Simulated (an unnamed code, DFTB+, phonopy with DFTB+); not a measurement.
# Na2PdC2 (P-3m1): cheap methods against DFT phonons, part 2 of 4

Aim: how near do cheap force models come to DFT for the phonons of Na2PdC2 (P-3m1)?

unnamed code; DFT PBEsol, scalar-relativistic, plane waves, PAW (first level; the others are named where they enter).

So far. Step 2 (A probe with smearing): A gap of 0.80 eV opens on this mesh, so the crystal is taken as an insulator; the start stands at -2.1 GPa. Step 4 (Tight relaxation): The pressure is down to 3.6e-4 GPa, small enough for phonons.

## 5. Linear response in the unnamed code

Linear response needs no supercell and no finite shift, so it serves as the reference. The response to a field is asked too, for the Born charges and infrared strengths. Its interpolated bands hold the LO-TO term, so only solved modes are compared with the displaced cells.

input.yaml reads:

```yaml
crystal:
  lattice:
    - [4.453086111, 0.0, 0.0]
    - [-2.2265430555, 3.8564856974, 0.0]
    - [0.0, 0.0, 5.2156466855]
  atoms:
    - { symbol: Na, position: [0.3333333333, 0.6666666667, 0.7196088854] }
    - { symbol: Na, position: [0.6666666667, 0.3333333333, 0.2803911146] }
    - { symbol: Pd, position: [0.0, 0.0, 0.0] }
    - { symbol: C, position: [0.0, 0.0, 0.6214885457] }
    - { symbol: C, position: [0.0, 0.0, 0.3785114543] }
kpoints:
  mp_grid: { grid: [6, 6, 6] }
hamiltonian:
  xc: pbesol
scf:
  occupations: { method: fixed }
output:
  eigenvalues: true
phonons:
  method: dfpt
  dielectric: true
  rigid_motions: translations
  qmesh: [3, 3, 2]
  temperatures: { t_max: 1000, t_step: 50 }
  qpath:
    path:
      - [[0.0, 0.0, 0.0], [0.5, 0.0, 0.0], [0.33333333, 0.33333333, 0.0], [0.0, 0.0, 0.0], [0.0, 0.0, 0.5], [0.5, 0.0, 0.5], [0.33333333, 0.33333333, 0.5], [0.0, 0.0, 0.5]]
      - [[0.5, 0.0, 0.5], [0.5, 0.0, 0.0]]
      - [[0.33333333, 0.33333333, 0.5], [0.33333333, 0.33333333, 0.0]]
    npoints: 12
```

Started as:

```bash
> dft run input.yaml --threads 2 --pin off --max-ram 5120MiB --backend cpu --events-out ev --progress --plain --runs-dir out
```

Numbers of over 12 decimals in the logs are rounded to 6 here.

Output:

```text
Warning: phonons: the dynamical matrix that this run interpolates holds no multipole term above the dipole-dipole one, and a site of this crystal is no centre of inversion, so its interpolated transverse optical and acoustic branches and sound speeds can stay off near Gamma, and the density of states and the thermodynamics with them. What a run solves at a wave vector of phonons.qpoints, Gamma apart, where the deck admits one, is free of this, and under fd what a larger phonons.supercell samples
[...]
Crystal: 5 atoms, lattice volume = 89.570 Å³
Basis set: ecut = 420 eV, 1763 PW (Γ), exchange–correlation on 60×60×72 points (8 copies of the dense FFT grid, shifted against one another)
Bands: 27, of which v1, the nominal top of the filled ones, is band 22 counted from 1 (21 counted from 0)
Symmetry: 12 space group operations
k-points: 68 of 216 (irreducible under 2 space group operations, time reversal used)
[...]
SCF iter   1: F=—  HF=-10351.311804 eV  |F-HF|=—  |Δ(HF+E_count)|=         —  Δρ=5.40e-3  dr2=3.20e-2  ethr=1.77e-3  ⟨swp⟩=4.7  Hψ=6456  notcnv=0  defer=156
[...]
SCF iter   9: F=-10351.303558 eV  HF=-10351.303558 eV  |F-HF|=3.64e-11  |Δ(HF+E_count)|=   3.31e-9  Δρ=3.05e-7  dr2=8.78e-11  ethr=1.00e-12  ⟨swp⟩=10.1  Hψ=11271  notcnv=0
SCF 1 converged in 9 iterations: F = -10351.303558 eV  dr2 = 8.78e-11
[...]
DFPT response loops at Γ: preconditioner auto → Resta (q_TF=auto, 2.423 Å⁻¹)  ε∞=9.1 (no band partly filled); β = 1.00, the filter's whole step (`scf.mixing.beta` (0.50) is not read by the response loops at its default; to damp them type it under 1.00, their step now; it binds the ground state too); Broyden in place of MSR1
── the response to a field inside a basis, on 14×14×10 k-points: an SCF that follows is theirs, and a resumed run solves both again ──
Bands: 23, of which v1, the nominal top of the filled ones, is band 22 counted from 1 (21 counted from 0)
k-points: 525
[...]
Eigensolver: Dense (525 Hₖ)
SCF iter   1: F=—  HF=-10351.298022 eV  |F-HF|=—  |Δ(HF+E_count)|=         —  Δρ=2.17e-4  dr2=2.30e-5  ethr=1.00e-1
[...]
SCF iter   4: F=-10351.298023 eV  HF=-10351.298023 eV  |F-HF|=2.53e-10  |Δ(HF+E_count)|=   4.93e-7  Δρ=1.31e-5  dr2=8.16e-8  ethr=2.64e-9
SCF 1 converged in 4 iterations: F = -10351.298023 eV  dr2 = 8.16e-8
[...]
WARN: field response: inside a basis, on 14×14×10 points, no mesh in reach settles it: take ε∞, Z* and everything formed from them with what they may err, as stated (eps_inf_uncertainty, zstar_uncertainty_e), and compare with field_mesh: kpoints on a denser kpoints.mp_grid
WARN: field response: ε∞ stands inside a basis, on 14×14×10 points; the force constants stand on the 6×6×6 k-mesh, whose period is 9.50 times the interband length at k = (0.0000, -0.5000, -0.5000), direct gap 0.795 eV, under 14: take them and everything formed from them as unconverged, and compare with a denser kpoints.mp_grid
NSCF: frozen V_eff on 34 k-points
[...]
DFPT response loops at q = (0, 0, -0.5) (fractional): preconditioner auto → Resta (q_TF=auto, 2.423 Å⁻¹)  ε∞=9.1 (no band partly filled); β = 1.00, the filter's whole step (`scf.mixing.beta` (0.50) is not read by the response loops at its default; to damp them type it under 1.00, their step now; it binds the ground state too); Broyden in place of MSR1
[...]
SCF converged after 9 iterations
Free energy (F): -10351.303558 eV
[...]
Internal energy: -10351.303558 eV  (E = F + TS)
E sigma→0 (E₀):  -10351.303558 eV
Fermi energy:    4.858628 eV
[...]
--- Band table (eV; the first three rows and the last of 68) ---
  k-point 0: bands = [... 18 lower, 2.8124, 2.8124, 3.5892, 3.5892, 9.1595, 10.9285, 10.9285, 11.1716, ... 1 higher]
  k-point 1: bands = [... 18 lower, 3.4977, 3.4977, 3.6040, 3.6040, 8.9191, 10.1954, 10.1954, 10.8257, ... 1 higher]
  k-point 2: bands = [... 18 lower, 3.5901, 3.5901, 4.3951, 4.3951, 8.5872, 9.0333, 9.0333, 10.1833, ... 1 higher]
  k-point 67: bands = [... 18 lower, 3.2717, 3.5628, 3.7814, 4.4863, 7.5614, 9.0192, 10.0778, 10.4226, ... 1 higher]
--- Phonons (Γ-DFPT): 6 representative perturbations + reference, on 68 of 216 k-points (Σ response iterations 20) ---
  k mesh reduced under 2 symmetry operations, with k and −k counted as one. Each operation leaves every solved perturbation unchanged. A smaller set is not considered because the run solves the response to a homogeneous field
  ASR residual: 1.929e-4 → 0.000e0 eV/Å²; symmetrization residual: 7.000e-6 eV/Å²
  ASR residual per site (eV/Å²): 1.08e-4 1.08e-4 1.93e-4 1.39e-4 1.39e-4
  Γ frequencies (cm⁻¹): 0.00 0.00 0.00 88.68 154.50 168.43 168.43 169.71 169.71 315.65 315.65 364.21 364.21 543.54 1852.85
  ε∞ (high-frequency dielectric tensor):
        5.203454     0.000000     0.000000
        0.000000     5.203454     0.000000
        0.000000     0.000000    12.130168
  ε⁰ (static dielectric tensor: ions relaxed, cell fixed):
        7.741071    -0.000000    -0.000000
       -0.000000     7.741071     0.000000
       -0.000000     0.000000    20.429559
  ε⁰ − ε∞ (ionic part):
        2.537616    -0.000000    -0.000000
       -0.000000     2.537616     0.000000
       -0.000000     0.000000     8.299391
  softest optical mode at Γ: 88.68 cm⁻¹; the repairs (sum rule, projections) moved no ω² at Γ by more than (2.35 cm⁻¹)²
  Born effective charges Z* (e; rows j = field, columns β = displacement):
    site 0:
         1.14854   -0.00000    0.00000
        -0.00000    1.14854    0.00000
         0.00000    0.00000    0.99914
    site 1:
         1.14854   -0.00000   -0.00000
        -0.00000    1.14854    0.00000
         0.00000    0.00000    0.99914
    site 2:
        -0.62481   -0.00000   -0.00000
         0.00000   -0.62481   -0.00000
        -0.00000   -0.00000   -3.12010
    site 3:
        -0.83614   -0.00000   -0.00000
        -0.00000   -0.83614   -0.00000
        -0.00000   -0.00000    0.56091
    site 4:
        -0.83614    0.00000   -0.00000
         0.00000   -0.83614   -0.00000
        -0.00000   -0.00000    0.56091
  Z* charge neutrality: 1.370e-2 e pre-enforcement
  solved inside a basis spanned on kpoints, on 14×14×10 k-points transformed towards the longest dipole, which do not settle them: ε∞ is read to err by 7.4e-2, Z* by 5.6e-2 e (field_mesh: kpoints solves on kpoints); Z* is corrected for what the basis lacks
  optical modes at Γ without the LO–TO term, one row a degenerate level:
      ω (cm⁻¹)  modes    IR ((D/Å)²/amu)
         88.68      1             2.6702
        154.50      1             0.0000
        168.43      2             0.0000
        169.71      2             4.2285
        315.65      2             6.6075
        364.21      2             0.0000
        543.54      1             2.6525
       1852.85      1             0.0000
  optical modes at Γ + LO–TO along q̂ = [1.0000, 0.0000, 0.0000]:
      ω (cm⁻¹)  modes    IR ((D/Å)²/amu)
         88.68      1             2.6702
        154.50      1             0.0000
        168.43      2             0.0000
        169.71      1             2.1142
        191.32      1             1.3432
        315.65      1             3.3038
        341.50      1             4.0748
        364.21      2             0.0000
[...]
optical modes at Γ + LO–TO along q̂ = [0.0000, 1.0000, 0.0000]:
      ω (cm⁻¹)  modes    IR ((D/Å)²/amu)
[...]
341.50      1             4.0748
        364.21      2             0.0000
        543.54      1             2.6525
       1852.85      1             0.0000
  optical modes at Γ + LO–TO along q̂ = [0.0000, 0.0000, 1.0000]:
      ω (cm⁻¹)  modes    IR ((D/Å)²/amu)
        114.06      1             2.5736
        154.50      1             0.0000
        168.43      2             0.0000
        169.71      2             4.2285
        315.65      2             6.6075
        364.21      2             0.0000
        548.40      1             2.7491
       1852.85      1             0.0000
--- Phonons (arbitrary-q DFPT): 6 irreducible q on the 3×3×2 mesh ---
  q = [0.0000, 0.0000, 0.0000] (star 1, of the zone-centre solve; hermiticity 8.63e-8, symmetrization 4.31e-8): 0.00 0.00 0.00 88.68 154.50 168.43 168.43 169.71 169.71 315.65 315.65 364.21 364.21 543.54 1852.85
  q = [0.0000, 0.0000, -0.5000] (star 1, 6 solved perturbations in 306 linear systems a pass and spin channel, the states on 68 of 216 k-point pairs; hermiticity 8.14e-6, symmetrization 7.89e-6): 47.39 47.39 103.63 103.63 130.52 137.49 182.94 182.94 232.85 232.85 243.77 461.79 461.79 602.75 1835.70
  q = [0.0000, 0.3333, 0.0000] (star 6, 9 solved perturbations on 126 of 216 k-point pairs; hermiticity 4.78e-8, symmetrization 1.88e-13): 38.51 46.95 72.14 98.76 130.36 146.39 169.96 185.10 209.67 318.36 336.17 363.00 364.33 541.43 1848.88
[...]
sum rule: each row above includes the acoustic sum rule's correction from the zone centre's row sums; it moved no ω² by more than (1.78 cm⁻¹)²
  mesh force constants: q→R imaginary residual 1.17e-16; ASR residual 1.929e-4 → 0.000e0 eV/Å²; symmetrization residual 5.684e-14 eV/Å²
  interpolated dispersion: 112 rows × 15 modes
  density of states and harmonic sums: on the 18×18×12 q-mesh, interpolated from the force constants of a 3×3×2 supercell (with the dipole–dipole term)
  largest difference from the sums on the solved wave vectors: F 1.85e-2 eV, S 3.24e-5 and C_V 1.39e-5 eV/K
  zero-point energy: 0.308115 eV/cell   skipped modes (ω ≤ 0): 6, of them read as no rigid motion or as one in doubt: 3 (4.630e-3 modes/cell left out, lowest -3.64 cm⁻¹)   left out of the sums: 3.60e-4 of the cell's modes: C_V's classical limit lies that fraction below 3 k_B per atom; for a crystal, a wire or a layer, F and S can be off by more, and a phonons.interpolated_qmesh denser along its periods is the remedy for the sampling
```

Elapsed: 9.5 min, on 2 threads of Intel Xeon Platinum 8488C (Sapphire Rapids), shared host; peak memory 3 GiB.

Numbers from this step:

```
sum-rule residual before enforcement                         : 1.93e-4 eV/Å²
miss of the charge sum rule                                  : 0.01370 e
estimated error of the dielectric tensor                     : 0.07445
estimated error of the Born charges                          : 0.05603 e
lowest frequency on the path                                 : 0 cm⁻¹
share of modes beyond 3i cm⁻¹ on the dense interpolated mesh : 2.00e-4
mean frequency                                               : 331.5 cm⁻¹
Debye temperature (second moment)                            : 1005 K
logarithmic mean frequency                                   : 205.5 cm⁻¹
highest optical zone-centre mode (no LO-TO term)             : 1853 cm⁻¹
lowest optical zone-centre mode                              : 88.68 cm⁻¹
mean high-frequency dielectric constant                      : 7.512
largest Born charge in size (third of the trace)             : 1.457 e
mean static dielectric constant                              : 11.97
```

Frequencies (cm⁻¹) at each irreducible wavevector; negative means imaginary. Frequencies by wavevector:

```tsv
q (fractions)	star	mode 1	mode 2	mode 3	mode 4	mode 13	mode 14	mode 15
0 0 0	1	0	0	0	88.68	364.2	543.5	1853
0 0 -0.5	1	47.39	47.39	103.6	103.6	461.8	602.8	1836
0 0.3333 0	6	38.51	46.95	72.14	98.76	364.3	541.4	1849
0 0.3333 -0.5	6	36.67	64.48	99.46	114.3	463.2	602.8	1823
0.3333 0.3333 0	2	43	57.26	57.26	122.2	363.5	540.3	1847
0.3333 0.3333 -0.5	2	66.24	66.24	96.05	96.05	463	602.9	1818
```

No LO-TO term; unit eigenvectors of the mass-weighted matrix. The modes at Γ (shares of kinetic energy by element, %):

```tsv
mode	frequency (cm⁻¹)	Na %	Pd %	C %
1	0.0	26	60	14
2	0.0	26	60	14
3	0.0	26	60	14
4	88.7	74	21	5
5	154.5	100	0	0
6	168.4	95	0	5
7	168.4	95	0	5
8	169.7	68	31	0
9	169.7	68	31	0
10	315.6	5	8	86
11	315.6	5	8	86
12	364.2	5	0	95
13	364.2	5	0	95
14	543.5	0	19	81
15	1852.8	0	0	100
```

Displacements in mode 4 (88.7 cm⁻¹), the largest set to 1:
```
Na1  0.00  0.00  1.00
Na2  0.00  0.00  1.00
Pd3  0.00  0.00 -0.35
C4   0.00  0.00 -0.36
C5   0.00  0.00 -0.36
```

Displacements in mode 11 (315.6 cm⁻¹), the largest set to 1:
```
Na1  0.00 -0.18  0.00
Na2  0.00 -0.18  0.00
Pd3  0.00 -0.15  0.00
C4   0.00  1.00  0.00
C5   0.00  1.00  0.00
```

Transverse modes. Lines of the infrared spectrum (strongest = 100):

```tsv
position (cm⁻¹)	IR intensity ((D/Å)²/amu), degenerate modes summed, relative
89	40
154	0.0
168	0.0
170	64
316	100
364	0.0
544	40
1853	0.0
```

The lowest mode on the 3×3×2 mesh, acoustic ones at Γ apart, lies at 37 cm⁻¹.

## 6. Atoms to rest in the given cell, DFTB+ GFN1-xTB

The cell is kept, and the atoms are brought to rest at this level, so that the force constants belong to its own geometry. Extended tight binding keeps a minimal basis and fitted matrix elements, to save cost against DFT; its parameters were fitted to molecules.

This step: GFN1-xTB tight binding, periodic (DFTB+ 25.1).

relax.py reads:

```python
import os
import numpy as np
from ase.io import read, write
from ase.units import Rydberg
from ase.calculators.dftb import Dftb
from ase.constraints import FixSymmetry
from ase.optimize import BFGS

def calculator(label):
    return Dftb(label=label, directory=label, kpts={'size': (6, 6, 6), 'gamma': True}, Hamiltonian_='xTB', Hamiltonian_Method='GFN1-xTB', Hamiltonian_SCCTolerance=1e-8, Hamiltonian_MaxSCCIterations=200, Hamiltonian_Filling='Fermi { Temperature [K] = 300 }', Hamiltonian_Mixer='Broyden { MixingParameter = 0.1 }')

atoms = read('POSCAR')
atoms.set_constraint(FixSymmetry(atoms))
atoms.calc = calculator('relax')
opt = BFGS(atoms, trajectory='relax.traj')
if not opt.run(fmax=0.002, steps=60):
    raise RuntimeError('relaxation not converged')
print('cell', atoms.cell.cellpar().round(4), 'volume per atom', round(atoms.get_volume() / len(atoms), 4))
atoms.set_constraint()
if not os.environ.get('OMPI_COMM_WORLD_RANK', '0').strip('0'):
    write('POSCAR_relaxed', atoms, format='vasp', direct=True, parallel=False)
```

POSCAR reads:

```
Na Pd C 
 1.0000000000000000
     4.4530861110468418   -0.0000000000288563   -0.0000000000000000
    -2.2265430554984307    3.8564856974206450    0.0000000000000000
    -0.0000000000000000   -0.0000000000000000    5.2156466854640744
 Na  Pd  C  
   2   1   2
Direct
  0.3333333333333333  0.6666666666666666  0.7196088854391467
  0.6666666666666667  0.3333333333333334  0.2803911145608532
 -0.0000000000000000 -0.0000000000000000 -0.0000000000000000
 -0.0000000000000000 -0.0000000000000000  0.6214885456974489
 -0.0000000000000000 -0.0000000000000000  0.3785114543025510
```

Started as:

```bash
> OMP_NUM_THREADS=2 python relax.py
```

Output:

```text
[clock times left out]
Step          Energy          fmax
BFGS:    0     -252.726135        2.659227
BFGS:    1     -252.670753        4.692656
BFGS:    2     -252.769287        0.382159
BFGS:    3     -252.770366        0.101145
BFGS:    4     -252.770811        0.099368
BFGS:    5     -252.772028        0.300565
BFGS:    6     -252.774472        0.546232
BFGS:    7     -252.778222        0.660910
BFGS:    8     -252.780475        0.448567
BFGS:    9     -252.781515        0.118137
BFGS:   10     -252.781593        0.001710
cell [  4.4531   4.4531   5.2156  90.      90.     120.    ] volume per atom 17.9139
```

Relaxation path:

```tsv
step	energy less that of the first step (eV)	largest force (eV/Å)
1	0.0000	2.6592
2	0.0554	4.6927
3	-0.0432	0.3822
4	-0.0442	0.1011
5	-0.0447	0.0994
6	-0.0459	0.3006
7	-0.0483	0.5462
8	-0.0521	0.6609
9	-0.0543	0.4486
10	-0.0554	0.1181
11	-0.0555	0.0017
```

The atoms that moved most (Å):

```tsv
atom	dx	dy	dz	length
Na1	0.000	0.000	0.103	0.103
Na2	0.000	0.000	-0.103	0.103
C5	0.000	0.000	0.016	0.016
C4	0.000	0.000	-0.016	0.016
```

Final coordinates:

```cif
data_structure
_symmetry_space_group_name_H-M 'P 1'
_symmetry_Int_Tables_number 1
_cell_length_a 4.4531
_cell_length_b 4.4531
_cell_length_c 5.2156
_cell_angle_alpha 90.000
_cell_angle_beta 90.000
_cell_angle_gamma 120.000
_cell_volume 89.57
loop_
_atom_site_label
_atom_site_type_symbol
_atom_site_fract_x
_atom_site_fract_y
_atom_site_fract_z
_atom_site_occupancy
Na1 Na 0.33333 0.66667 0.73926 1
Na2 Na 0.66667 0.33333 0.26074 1
Pd3 Pd 0.00000 0.00000 0.00000 1
C4 C 0.00000 0.00000 0.61843 1
C5 C 0.00000 0.00000 0.38157 1
```

The free energy falls by 11.1 meV an atom, and the optimiser's largest gradient ends at 0.002 eV/Å.

## 7. Forces on displaced supercells, DFTB+ GFN1-xTB

Moving one atom of a 3×3×2 supercell by 0.01 Å and reading all forces gives a row of force constants; symmetry keeps the number of cells small.

forces.py reads:

```python
import os
import numpy as np
from ase.io import read, write
from ase.units import Rydberg
from ase.calculators.dftb import Dftb
from glob import glob

def calculator(label):
    return Dftb(label=label, directory=label, kpts={'size': (2, 2, 3), 'gamma': True}, Hamiltonian_='xTB', Hamiltonian_Method='GFN1-xTB', Hamiltonian_SCCTolerance=1e-8, Hamiltonian_MaxSCCIterations=200, Hamiltonian_Filling='Fermi { Temperature [K] = 300 }', Hamiltonian_Mixer='Broyden { MixingParameter = 0.1 }')

forces = []
for name in sorted(glob('POSCAR-*')):
    atoms = read(name, format='vasp')
    atoms.calc = calculator(name.replace('POSCAR', 'disp'))
    forces.append(atoms.get_forces())
    print(name, 'energy', round(atoms.get_potential_energy(), 6), 'eV  largest force', round(float(abs(forces[-1]).max()), 5), 'eV/A', flush=True)
np.save('forces.npy', np.array(forces))
```

POSCAR reads:

```
Na Pd C 
 1.0000000000000000
     4.4530861070209422    0.0000000000000000    0.0000000000000000
    -2.2265430785104705    3.8564856794859286    0.0000000000000000
     0.0000000000000000    0.0000000000000000    5.2156466999999997
 Na  Pd  C  
   2   1   2
Direct
  0.3333333333333333  0.6666666666666666  0.7392635000000000
  0.6666666666666666  0.3333333333333333  0.2607365000000000
  0.0000000000000000  0.0000000000000000  0.0000000000000000
  0.0000000000000000  0.0000000000000000  0.6184334000000000
  0.0000000000000000  0.0000000000000000  0.3815665999999999
```

displace.py reads:

```python
import phonopy
from phonopy.interface.calculator import read_crystal_structure, write_supercells_with_displacements
cell, info = read_crystal_structure('POSCAR', interface_mode='vasp')
ph = phonopy.Phonopy(cell, supercell_matrix=[3, 3, 2], primitive_matrix='P')
ph.generate_displacements(distance=0.01)
write_supercells_with_displacements('vasp', ph.supercell, ph.supercells_with_displacements)
ph.save('phonopy_disp.yaml')
print(len(ph.supercells_with_displacements), 'displaced supercells of', len(ph.supercell), 'atoms')
```

Started as:

```bash
> python displace.py
> OMP_NUM_THREADS=2 python forces.py
```

Output:

```text
POSCAR-001 energy -4550.068642 eV  largest force 0.02179 eV/A
POSCAR-002 energy -4550.068646 eV  largest force 0.0215 eV/A
POSCAR-003 energy -4550.068125 eV  largest force 0.13154 eV/A
POSCAR-004 energy -4550.066732 eV  largest force 0.59733 eV/A
POSCAR-005 energy -4550.066693 eV  largest force 0.61753 eV/A
```

The largest force components lie between 0.021 and 0.62 eV/Å.

[end of part 2 of 4]

[Host names and launcher messages were left out of these logs when they were recorded.]

[Logs are printed without paths, hosts, clocks, repeated set-up lines and the standing remarks that a program may print on its own settings, such as how far it seeks lower states.]

[Hosts, paths, dates, database ids (printed as entryN), source tags and the programs' standing remarks are cut or masked in the printed files.]
